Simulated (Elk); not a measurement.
# Bands of Mn3ZnC in the lowest magnetic state tried

Aim: the bands and densities of states of Mn3ZnC in the lowest state of several starts.

Program: Elk 11.2.3 (patched build). Level of theory: PBE; all-electron APW+lo, Dirac cores, scalar-relativistic bands. Results are calculated unless marked as measured.

### Step 1. Set-up

Symmetry: Pm-3m, No. 221, cubic system. The conventional cell has a = 3.876 Å, b = 3.876 Å, c = 3.876 Å, α = 90.00°, β = 90.00°, γ = 90.00°. Nearest to Mn lie 2 C at 1.94 Å and 8 Mn at 2.74 Å and 4 Zn at 2.74 Å. Zn has 12 Mn at 2.74 Å nearest. Nearest to C lie 6 Mn at 1.94 Å. Farther neighbours are not listed.

The cell comes from a database of computed structures and need not be the stable phase.

### Step 2. The magnetic state

Bands and densities of states are read from a converged potential, so the magnetic state comes first.

This is the lowest of the starts that converged (ferro +++).

The last three numbers of an atom's line are a seed field in its sphere. It points against the wanted moment and shrinks by the factor reducebf each loop.

Input file elk.in:

```
tasks
  0

xctype
  20

rgkmax
  7.0

nempty
  12

swidth
  0.001837

reducebf
  0.5

epsengy
  1e-05

maxscl
  100

lmaxi
  3

spinpol
  .true.

sppath
  './'

avec
  7.32370351585 0.00000000000 0.00000000000
  0.00000000000 7.32370351585 0.00000000000
  0.00000000000 0.00000000000 7.32370351585

atoms
  3
  'Mn.in'
  3
  0.0000000000 0.5000000000 0.5000000000   0.000000 0.000000 -0.175000
  0.5000000000 0.5000000000 0.0000000000   0.000000 0.000000 -0.175000
  0.5000000000 0.0000000000 0.5000000000   0.000000 0.000000 -0.175000
  'Zn.in'
  1
  0.0000000000 0.0000000000 0.0000000000   0.000000 0.000000 0.000000
  'C.in'
  1
  0.5000000000 0.5000000000 0.5000000000   0.000000 0.000000 0.000000

ngridk
  8 8 8
```

Run with:

```console
$ OMP_NUM_THREADS=4 elk
```

Numbers of over 12 decimals in the logs are rounded to 6 here.

The log of the run:

```text
Warning(linengy): could not find 1 linearisation energies in s.c. loop 5
Warning(linengy): could not find 1 linearisation energies in s.c. loop 6
Warning(linengy): could not find 1 linearisation energies in s.c. loop 7
Warning(linengy): could not find 1 linearisation energies in s.c. loop 8
Warning(linengy): could not find 1 linearisation energies in s.c. loop 9
Warning(linengy): could not find 1 linearisation energies in s.c. loop 10
Warning(linengy): could not find 1 linearisation energies in s.c. loop 11
Warning(linengy): could not find 1 linearisation energies in s.c. loop 12
Warning(linengy): could not find 1 linearisation energies in s.c. loop 13
Warning(linengy): could not find 1 linearisation energies in s.c. loop 14
Warning(linengy): could not find 1 linearisation energies in s.c. loop 15
Warning(linengy): could not find 1 linearisation energies in s.c. loop 16
Warning(linengy): could not find 1 linearisation energies in s.c. loop 17
Warning(linengy): could not find 1 linearisation energies in s.c. loop 18
Warning(linengy): could not find 1 linearisation energies in s.c. loop 19
Warning(linengy): could not find 1 linearisation energies in s.c. loop 20
Warning(linengy): could not find 1 linearisation energies in s.c. loop 21
Warning(linengy): could not find 1 linearisation energies in s.c. loop 22
Warning(linengy): could not find 1 linearisation energies in s.c. loop 23
Warning(linengy): could not find 1 linearisation energies in s.c. loop 24
Warning(linengy): could not find 1 linearisation energies in s.c. loop 25
Warning(linengy): could not find 1 linearisation energies in s.c. loop 26
Warning(linengy): could not find 1 linearisation energies in s.c. loop 27
Warning(linengy): could not find 1 linearisation energies in s.c. loop 28
Warning(linengy): could not find 1 linearisation energies in s.c. loop 29
Warning(linengy): could not find 1 linearisation energies in s.c. loop 30
Warning(linengy): could not find 1 linearisation energies in s.c. loop 31
Warning(linengy): could not find 1 linearisation energies in s.c. loop 32

--- INFO.OUT ---
┌─────────────────────────┐
│ Elk code version 11.2.3 │
└─────────────────────────┘

All units are atomic (Hartree, Bohr, etc.)

┌─────────────────────────────────────────────────┐
│ Ground-state run starting from atomic densities │
└─────────────────────────────────────────────────┘

Lattice vectors :
   7.323703516       0.000000000       0.000000000
   0.000000000       7.323703516       0.000000000
   0.000000000       0.000000000       7.323703516

Species : 1 (Mn)
 parameters loaded from : Mn.in
 name : manganese
 nuclear charge    :   -25.00000000
 electronic charge :    25.00000000
 atomic mass :    100145.9370
 muffin-tin radius :    2.063915290
 number of radial points in muffin-tin :    993
 inner part over the whole radius :   0.9932012614E-02
 number on inner part of muffin-tin    :    697
 approximate nuclear radius :   0.7074591925E-04
 number of mesh points to nuclear radius :    333
 atomic positions (lattice), magnetic fields (Cartesian) :
  1 :   0.00000000  0.50000000  0.50000000    0.00000000  0.00000000 -0.17500000
  2 :   0.50000000  0.50000000  0.00000000    0.00000000  0.00000000 -0.17500000
  3 :   0.50000000  0.00000000  0.50000000    0.00000000  0.00000000 -0.17500000

Species : 2 (Zn)
 parameters loaded from : Zn.in
 name : zinc
 nuclear charge    :   -30.00000000
 electronic charge :    30.00000000
 atomic mass :    119233.3130
 muffin-tin radius :    2.400000000
 number of radial points in muffin-tin :    993
 inner part over the whole radius :   0.9843840322E-02
 number on inner part of muffin-tin    :    701
 approximate nuclear radius :   0.7484757725E-04
 number of mesh points to nuclear radius :    337
 atomic positions (lattice), magnetic fields (Cartesian) :
  1 :   0.00000000  0.00000000  0.00000000    0.00000000  0.00000000  0.00000000

Species : 3 (C)
 parameters loaded from : C.in
 name : carbon
 nuclear charge    :   -6.000000000
 electronic charge :    6.000000000
 atomic mass :    21894.16674
 muffin-tin radius :    1.547936468
 number of radial points in muffin-tin :    593
 inner part over the whole radius :   0.9903082545E-02
 number on inner part of muffin-tin    :    404
 approximate nuclear radius :   0.4747601631E-04
 number of mesh points to nuclear radius :    167
 atomic positions (lattice), magnetic fields (Cartesian) :
  1 :   0.50000000  0.50000000  0.50000000    0.00000000  0.00000000  0.00000000

Total number of atoms per unit cell :    5
Total muffin-tin volume :    183.9226092
 ratio of muffin-tin to unit cell volume :   0.4682123403

Spin treatment :
 spin-polarised
 global magnetic field (Cartesian) :    0.000000000       0.000000000       0.000000000
 collinear magnetisation in z-direction

Number of Bravais lattice symmetries :   48
Number of crystal symmetries         :   48
Crystal has inversion symmetry
Real symmetric eigensolver will be used

k-point grid :      8     8     8
k-point offset :    0.000000000       0.000000000       0.000000000
k-point set is reduced with full crystal symmetry group
Total number of k-points :       35

Muffin-tin radius times maximum |G+k| :    7.000000000
 using average radius
Maximum |G+k| for APW functions       :    3.451784665
Maximum (1/2)|G+k|²                   :    5.957408686
Maximum |G| for potential and density :    12.00000000
Constant for pseudocharge density :    7
 order of it for each species :   14  14  14
 order of it for pair densities of each species (exact exchange by exxq0 0: 14) :   10  14   4
Radial integration step length :    1

G-vector grid sizes :     28    28    28
Number of G-vectors :    11459

Maximum angular momentum used for
 APW functions            :    8
 outer part of muffin-tin :    6
 inner part of muffin-tin :    3

Number of empty states         :     60
Total number of valence states :    188
Total number of core states    :     44

Third-order local-orbitals added for an l without core states : T
Total number of local-orbitals :     99

Exchange-correlation functional :     20     0     0
 Perdew-Burke-Ernzerhof, Phys. Rev. Lett. 77, 3865 (1996)
 gradient requirement :    1
 generalised gradient approximation (GGA)

Smearing type :    3
 Fermi-Dirac
Smearing width :   0.1837000000E-02
Effective electronic temperature (K) :    580.0787206

Mixing type :    3
 Broyden mixing, J. Phys. A: Math. Gen. 17, L317 (1984)

Kohn-Sham potential initialised from atomic data

┌──────────────────────────────┐
│ Self-consistent loop started │
└──────────────────────────────┘

┌─────────────────┐
│ Loop number : 1 │
└─────────────────┘

Energies :
 Fermi                       :     0.228918
 sum of occupied eigenvalues :     -3068.4428724083
 electron kinetic            :      5376.4141047929
 core electron kinetic       :      4810.0024605607
 Coulomb                     :     -10454.034901134
 Coulomb potential           :     -8149.8125729815
 nuclear-nuclear             :     -898.21233269319
 electron-nuclear            :     -10990.878524403
 Hartree                     :      1435.0559559623
 Madelung                    :     -6379.1286146429
 xc potential                :     -294.69813674147
 xc effective B-field        :    -0.350808
 external B-field            :      0.000000
 exchange                    :     -228.32984885428
 correlation                 :     -5.095514
 electron entropic           :    -0.15845333873511E-02
 total energy                :     -5311.0477440564
 (external B-field energy excluded from total)

Density of states at Fermi energy :    140.6094522
 (states/Hartree/unit cell)

Estimated indirect band gap :   0.7910308694E-04
 from k-point 34 to k-point 13
Estimated direct band gap   :   0.4869482965E-03
 at k-point 8

Charges :
 core                        :    44.00000000
 valence                     :    67.00000000
 interstitial                :    7.914382214
 muffin-tins (core leakage)
  species : 1 (Mn)
   atom 1                    :    23.05311495     ( -0.2157835297E-06)
   atom 2                    :    23.05311495     ( -0.2157835297E-06)
   atom 3                    :    23.05311495     ( -0.2157835297E-06)
  species : 2 (Zn)
   atom 1                    :    28.44477659     (  0.8796996040E-04)
  species : 3 (C)
   atom 1                    :    5.481496346     (  0.3278174918E-04)
 total in muffin-tins        :    103.0856178
 total calculated charge     :    110.9995707
 total charge                :    111.0000000
 error                       :   0.4292568907E-03

Moments :
 interstitial                :   0.2992127250
 muffin-tins
  species : 1 (Mn)
   atom 1                    :    2.367945616
   atom 2                    :    2.367945616
   atom 3                    :    2.367945616
  species : 2 (Zn)
   atom 1                    :   0.5027827830E-01
  species : 3 (C)
   atom 1                    :  -0.6038539694E-01
 total in muffin-tins        :    7.093729730
 total moment                :    7.392942455

[... earlier loops left out ...]

┌──────────────────┐
│ Loop number : 32 │
└──────────────────┘

Energies :
 Fermi                       :     0.332171
 sum of occupied eigenvalues :     -3060.6407902428
 electron kinetic            :      5386.4174206709
 core electron kinetic       :      4809.7545406860
 Coulomb                     :     -10462.521925801
 Coulomb potential           :     -8143.2191476177
 nuclear-nuclear             :     -898.21233269319
 electron-nuclear            :     -11014.392827109
 Hartree                     :      1450.0832340008
 Madelung                    :     -6390.9123519922
 xc potential                :     -303.50547637457
 xc effective B-field        :    -0.333587
 external B-field            :      0.000000
 exchange                    :     -228.95081963410
 correlation                 :     -5.113561
 electron entropic           :    -0.80283395042266E-03
 total energy                :     -5310.1696890482
 (external B-field energy excluded from total)

Density of states at Fermi energy :    66.09207415
 (states/Hartree/unit cell)

Estimated indirect band gap :   0.1088118467E-02
 from k-point 34 to k-point 35
Estimated direct band gap   :   0.1356643195E-02
 at k-point 35

Charges :
 core                        :    44.00000000
 valence                     :    67.00000000
 interstitial                :    7.860813941
 muffin-tins (core leakage)
  species : 1 (Mn)
   atom 1                    :    23.15306449     ( -0.2157907062E-06)
   atom 2                    :    23.15306449     ( -0.2157907062E-06)
   atom 3                    :    23.15306449     ( -0.2157907062E-06)
  species : 2 (Zn)
   atom 1                    :    29.01426552     (  0.8087438458E-04)
  species : 3 (C)
   atom 1                    :    4.665727077     (  0.3344110383E-04)
 total in muffin-tins        :    103.1391861
 total calculated charge     :    110.9996226
 total charge                :    111.0000000
 error                       :   0.3774322513E-03

Moments :
 interstitial                :   0.2691983902
 muffin-tins
  species : 1 (Mn)
   atom 1                    :    2.298242725
   atom 2                    :    2.298242725
   atom 3                    :    2.298242725
  species : 2 (Zn)
   atom 1                    :  -0.8495819785E-01
  species : 3 (C)
   atom 1                    :  -0.1611633938
 total in muffin-tins        :    6.648606583
 total moment                :    6.917804973

┌──────────────────────────────┐
│ Self-consistent loop stopped │
└──────────────────────────────┘

Wrote STATE.OUT
```

The job ended after 6.4 min (4 threads of Arm Neoverse V1, shared host; peak memory 0.45 GiB).

Spin moment in the muffin-tin sphere by atom:

| atom | spin moment in the muffin-tin sphere (μB) |
| --- | --- |
| Mn1 | 2.30 |
| Mn2 | 2.30 |
| Mn3 | 2.30 |
| Zn4 | -0.08 |
| C5 | -0.16 |

Numbers from this step:

```yaml
density_of_states_at_the_fermi_level: 2.429 states/eV/cell
moment_between_the_spheres: 0.2692 μB
magnetization: 6.918 μB
final_state: ferromagnetic
```

### Step 3. Levels along a path and on the mesh

The potential is kept. Point names follow a standard table for this cell's lattice and can differ from other conventions. The density of states is interpolated from the levels on the mesh (so its value at the Fermi level can differ from the smeared one of the ground-state run), and the bands are solved anew along a path of special points.

Input file elk.in:

```
tasks
  10
  20
  15
  33
  73

xctype
  20

rgkmax
  7.0

nempty
  12

swidth
  0.001837

reducebf
  0.5

epsengy
  1e-05

maxscl
  100

lmaxi
  3

spinpol
  .true.

sppath
  './'

avec
  7.32370351585 0.00000000000 0.00000000000
  0.00000000000 7.32370351585 0.00000000000
  0.00000000000 0.00000000000 7.32370351585

atoms
  3
  'Mn.in'
  3
  0.0000000000 0.5000000000 0.5000000000   0.000000 0.000000 -0.000175
  0.5000000000 0.5000000000 0.0000000000   0.000000 0.000000 -0.000175
  0.5000000000 0.0000000000 0.5000000000   0.000000 0.000000 -0.000175
  'Zn.in'
  1
  0.0000000000 0.0000000000 0.0000000000   0.000000 0.000000 0.000000
  'C.in'
  1
  0.5000000000 0.5000000000 0.5000000000   0.000000 0.000000 0.000000

ngridk
  8 8 8

wplot
  300 60 1
  -0.35000 0.25000

plot1d
  7 84
  0.00000000 0.00000000 0.00000000
  0.00000000 0.50000000 0.00000000
  0.50000000 0.50000000 0.00000000
  0.00000000 0.00000000 0.00000000
  0.50000000 0.50000000 0.50000000
  0.00000000 0.50000000 0.00000000
  0.50000000 0.50000000 0.50000000

plot3d
  0 0 0
  1 0 0
  0 1 0
  0 0 1
  20 20 20
```

Run with:

```console
$ OMP_NUM_THREADS=4 elk
```

The log of the run:

```text
┌─────────────────────────────────┐
│ Elk code version 11.2.3 started │
└─────────────────────────────────┘

Info(readinput): the functional depends on the density's gradient
 muffin-tin radial points multiplied by    2.00000
 (not where nrmtscf is given)

┌───────────────────┐
│ Current task : 10 │
└───────────────────┘
Info(checkmt): changed muffin-tin radius of species 1 (Mn) from   2.4000 to   2.0639
Info(checkmt): changed muffin-tin radius of species 3 (C) from   1.8000 to   1.5479

Info(writedos):
 Total density of states written to TDOS.OUT

 Partial density of states written to PDOS_Sss_Aaaaa.OUT
 for all species and atoms

 Spin-quantisation axis :    0.000000000       0.000000000       1.000000000

 Eigenvalues of a random matrix symmetrised with the site
 symmetries in the Yₗₘ basis written to ELMIREP.OUT for all
 species and atoms. Degenerate eigenvalues correspond to
 irreducible representations of each site symmetry group

 Interstitial density of states written to IDOS.OUT

 Fermi energy is at zero in plots

 DOS units are states/Hartree/unit cell

┌───────────────────┐
│ Current task : 20 │
└───────────────────┘

Info(bandstr):
 Band structure plot written to BAND.OUT

 Fermi energy is at zero in plot

 Vertex location lines written to BANDLINES.OUT

┌───────────────────┐
│ Current task : 15 │
└───────────────────┘

Warning(linengy): could not find 1 linearisation energies in s.c. loop 1

Info(writelsj):
 muffin-tin L, S and J expectation values written to LSJ.OUT

┌───────────────────┐
│ Current task : 33 │
└───────────────────┘

Info(rhoplot): 3D density plot written to RHO3D.OUT

┌───────────────────┐
│ Current task : 73 │
└───────────────────┘

Info(vecplot):
 3D magnetisation density written to MAG3D.OUT

┌──────────────────┐
│ Elk code stopped │
└──────────────────┘
```

Elapsed: 2.7 min, on 4 threads; peak memory 0.72 GiB.

Electronic bands along the path, in eV, zero at the Fermi level; # counts the bands kept:

| point | up #20 | up #21 | up #22 | up #23 | down #13 | down #14 | down #15 | down #16 |
| --- | --- | --- | --- | --- | --- | --- | --- | --- |
| Γ | -0.13 | 0.04 | 0.04 | 0.04 | -1.19 | -1.19 | 1.13 | 1.13 |
| 0.45 of the way | -0.38 | 0.02 | 0.37 | 0.37 | -1.50 | -0.85 | 0.74 | 1.10 |
| X | -0.82 | 0.02 | 0.94 | 0.94 | -1.43 | -0.13 | 0.42 | 1.01 |
| 0.45 of the way | -0.83 | -0.46 | 0.80 | 1.54 | -1.00 | -0.16 | 0.25 | 0.27 |
| M | -0.97 | -0.25 | 0.59 | 0.59 | -0.30 | -0.30 | 0.05 | 0.05 |
| halfway | -0.69 | -0.34 | 0.58 | 1.09 | -1.14 | -0.62 | 0.46 | 0.48 |
| Γ | -0.13 | 0.04 | 0.04 | 0.04 | -1.19 | -1.19 | 1.13 | 1.13 |
| halfway | -1.10 | -0.13 | 0.95 | 0.95 | -0.70 | -0.70 | 0.43 | 0.59 |
| R | -0.98 | -0.18 | -0.18 | -0.18 | -0.02 | -0.02 | -0.02 | 0.02 |
| halfway | -0.90 | -0.29 | 0.43 | 2.06 | -0.51 | -0.19 | 0.31 | 0.32 |
| X | -0.82 | 0.02 | 0.94 | 0.94 | -1.43 | -0.13 | 0.42 | 1.01 |
| 0.47 of the way | -0.91 | -0.30 | 0.46 | 2.09 | -0.59 | -0.20 | 0.32 | 0.33 |
| R | -0.98 | -0.18 | -0.18 | -0.18 | -0.02 | -0.02 | -0.02 | 0.02 |

The density of states has structure finer than the step of the table below, so its rows give means over 1 eV, whole bins alone (the curve runs from -9.52 to 6.75 eV). Peaks (eV: height): up -6.9: 17.4, -2.9: 6.90, -1.0: 7.07, 0.6: 4.05; down -6.9: 19.4, -1.4: 4.17, 0.3: 4.66, 1.6: 5.49; Mn1 d up -2.9: 1.43, -1.6: 1.34, -1.3: 1.68, -1.0: 2.09; Mn1 d down 0.3: 1.20, 0.9: 1.14, 1.6: 1.62, 2.5: 1.12; Zn4 d up -6.9: 15.8.

Density of states against energy, zero at the Fermi level; means over each step; 7 of 8 lines; values in states/eV/cell:

| energy (eV) | up | down | Mn1 d up | Mn1 d down | Zn4 d up | Zn4 d down | C5 p up |
| --- | --- | --- | --- | --- | --- | --- | --- |
| -9 | 0 | 0 | 0 | 0 | 0 | 0 | 0 |
| -8 | 0.00143 | 0 | 6.6e-5 | 0 | 6.7e-4 | 0 | 1.4e-4 |
| -7 | 5.54 | 5.15 | 0.0632 | 0.0223 | 4.40 | 4.48 | 0.111 |
| -6 | 1.17 | 1.20 | 0.0817 | 0.0475 | 0.285 | 0.243 | 0.173 |
| -5 | 1.67 | 0.926 | 0.194 | 0.0620 | 0.0464 | 0.0354 | 0.240 |
| -4 | 0.908 | 1.56 | 0.127 | 0.125 | 0.0249 | 0.0301 | 0.126 |
| -3 | 3.24 | 0.385 | 0.670 | 0.0337 | 0.0528 | 0.00560 | 0.0581 |
| -2 | 3.24 | 1.71 | 0.857 | 0.249 | 0.0499 | 0.0197 | 0.0224 |
| -1 | 4.22 | 2.09 | 1.21 | 0.413 | 0.0478 | 0.0338 | 0.0232 |
| 0 | 1.30 | 2.71 | 0.387 | 0.694 | 0.00267 | 0.0396 | 0.0109 |
| 1 | 1.57 | 3.05 | 0.364 | 0.852 | 0.00472 | 0.0325 | 0.120 |
| 2 | 0.658 | 2.73 | 0.116 | 0.810 | 0.00561 | 0.0127 | 0.0831 |
| 3 | 0.717 | 1.59 | 0.0971 | 0.415 | 0.00709 | 0.00358 | 0.0694 |
| 4 | 0.915 | 1.07 | 0.107 | 0.193 | 0.0104 | 0.0103 | 0.0834 |
| 5 | 1.12 | 0.987 | 0.122 | 0.138 | 0.00990 | 0.0118 | 0.134 |
| 6 | 0.672 | 1.19 | 0.0630 | 0.188 | 0.0100 | 0.0122 | 0.0495 |

### Step 4. Summary of results

```
state          : ferromagnetic
largest moment : 2.30 μB
```

What this shows: Right at the Fermi level (the table gives means over its steps) the density of states is 0.49 states/eV a cell for spin up and 0.81 for spin down. Within the window shown, the centres of the Mn1 d states of the two spins lie 2.1 eV apart, a rough measure of the splitting of the spins. The state is the lowest of the starts that converged. These are Kohn–Sham levels without spin–orbit coupling. A linearisation energy was not found in some loops, which can move the energies.

[Logs and program files are shortened in this print: banners, set-up blocks, solver, clock and traceback lines can be left out without a mark of their own.]

[Logs are printed without paths, hosts, clocks, repeated set-up lines and the standing remarks that a program may print on its own settings, such as how far it seeks lower states.]

[Hosts, paths, dates, database ids (printed as entryN), source tags and the programs' standing remarks are cut or masked in the printed files.]

[Where a cell is said to come from a database of computed structures, the database is the Materials Project.]
